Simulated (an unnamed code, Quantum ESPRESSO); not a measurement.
**Rb2Te (Fm-3m): zone-centre phonons**

Wanted: the vibrations of Rb2Te (Fm-3m) at Γ, by two programs.

Method: DFT LDA, scalar-relativistic, plane waves, PseudoDojo norm-conserving pseudopotentials, in Quantum ESPRESSO 7.5.

## Step 1: Set-up

Symmetry: Fm-3m, No. 225, cubic system. Conventional cell: a = 8.562 Å, b = 8.562 Å, c = 8.562 Å, α = 90.00°, β = 90.00°, γ = 90.00°. Nearest to Rb lie 4 Te at 3.71 Å. Nearest to Te lie 8 Rb at 3.71 Å. Farther neighbours and most contacts between anions are not listed.

## Step 2: A first look

Before anything dear is run, a loose run with smearing shows whether this is a metal and how far the cell is from rest.

Input file probe.in:

```
&CONTROL
  calculation = 'scf'
  prefix      = 'x'
  outdir      = './tmp'
  pseudo_dir  = './pseudo'
  tprnfor     = .true.
  tstress     = .true.
  verbosity   = 'high'
/
&SYSTEM
  ibrav       = 2
  celldm(1)   = 16.18022977
  nat         = 3
  ntyp        = 2
  ecutwfc     = 68.0
  occupations = 'smearing'
  smearing    = 'gaussian'
  degauss     = 0.01
/
&ELECTRONS
  conv_thr         = 1.0d-07
  mixing_beta      = 0.7
  electron_maxstep = 100
/
ATOMIC_SPECIES
 Rb     85.4678  Rb.upf
 Te    127.6000  Te.upf
ATOMIC_POSITIONS crystal
 Rb     0.750000000   0.750000000   0.750000000
 Rb     0.250000000   0.250000000   0.250000000
 Te     0.000000000   0.000000000   0.000000000
K_POINTS automatic
 4 4 4 0 0 0
```

Launch:

```console
OMP_NUM_THREADS=1 mpirun -n 4 pw.x -nk 4 -in probe.in > probe.out
```

The runs that follow: relaxing the cell and atoms; self-consistent run for the response; linear response at Γ; zone-centre analysis; sum rules set otherwise (asr no); sum rules set otherwise: a sum rule for molecules or wires on a crystal; modes along a direction of q (1 0 0); A second program; side by side: QE PseudoDojo and the unnamed code, library NC. Settings of the main run: cutoff 68 Ry, 6×6×6 k-mesh, fixed occupations, response threshold 1.00e-18, field response on, q point (0, 0, 0).

Before running: what should come out for the largest difference from the unnamed code, library NC?

At the LDA level the optical modes of Rb2Te (Fm-3m) at the zone centre (no LO-TO term) run from 76 to 91 cm⁻¹. Along the directions run, the highest mode that the macroscopic field moves lies at 114 cm⁻¹. Lattice motion raises the mean dielectric constant from 3.636 to 5.688.

* volume per atom: 47.0 Å³
* gap on the k-mesh: 1.81 eV
* highest optical zone-centre mode (no LO-TO term): 91.0 cm⁻¹
* lowest optical zone-centre mode: 76.1 cm⁻¹
* highest mode moved by the LO-TO term: 113.8 cm⁻¹
* mean high-frequency dielectric constant: 3.64
* largest Born charge in size (third of the trace): 1.89 e
* mean static dielectric constant: 5.69
* imaginary optical modes at the zone centre (no q mesh in this session): none
* largest difference from the unnamed code, library NC: 0.11 cm⁻¹

The Raman intensities rest on static tensors of the transverse modes; green light lies near or above this gap, where resonance changes them. The Born charge of Rb is 0.9421 e against a formal charge of +1, close to the ionic value. Of the 6 optical modes, 3 are Raman active alone and 3 are infrared active alone; inversion symmetry keeps the two sets apart. QE PseudoDojo and the unnamed code, library NC agree to 0.11 cm⁻¹ (0.1 % of the highest mode compared) on all solved modes but the acoustic ones at Γ, without the LO-TO term. These are harmonic frequencies at zero temperature: anharmonic shifts and linewidths and thermal expansion are left out. Spin-orbit coupling is left out, which can matter for the heavy elements here. The relaxation ran at 68 Ry, under the 82 Ry recommended for these files; the stress of so short a basis can leave the cell about one per cent too small. The unnamed code warns that the cutoff lies 17 % under the one recommended for these files; agreement at one cutoff is not convergence. The total energies of the two programs lie far apart, so at least one potential file in the unnamed code's library differs from the published one read by the first program. The structure comes from a database and need not be the phase that is stable at ambient conditions.

Measured cost (LDA, Rb2Te, 3 atoms), on shared hosts:

| program | run | k-mesh | cutoff | hardware | runs | wall time |
| --- | --- | --- | --- | --- | --- | --- |
| unnamed code | DFPT phonons and Raman tensors | 6×6×6 | 925.2 eV | 4 threads of Arm Neoverse V2 | 1 | 3.7 min |

Each time is that of one step. Some steps read the files of earlier runs, which need not all be listed here.

[Host names and launcher messages were left out of these logs when they were recorded.]

[Logs are printed without paths, hosts, clocks, repeated set-up lines and the standing remarks that a program may print on its own settings, such as how far it seeks lower states.]

[Hosts, paths, dates, database ids (printed as entryN), source tags and the programs' standing remarks are cut or masked in the printed files.]
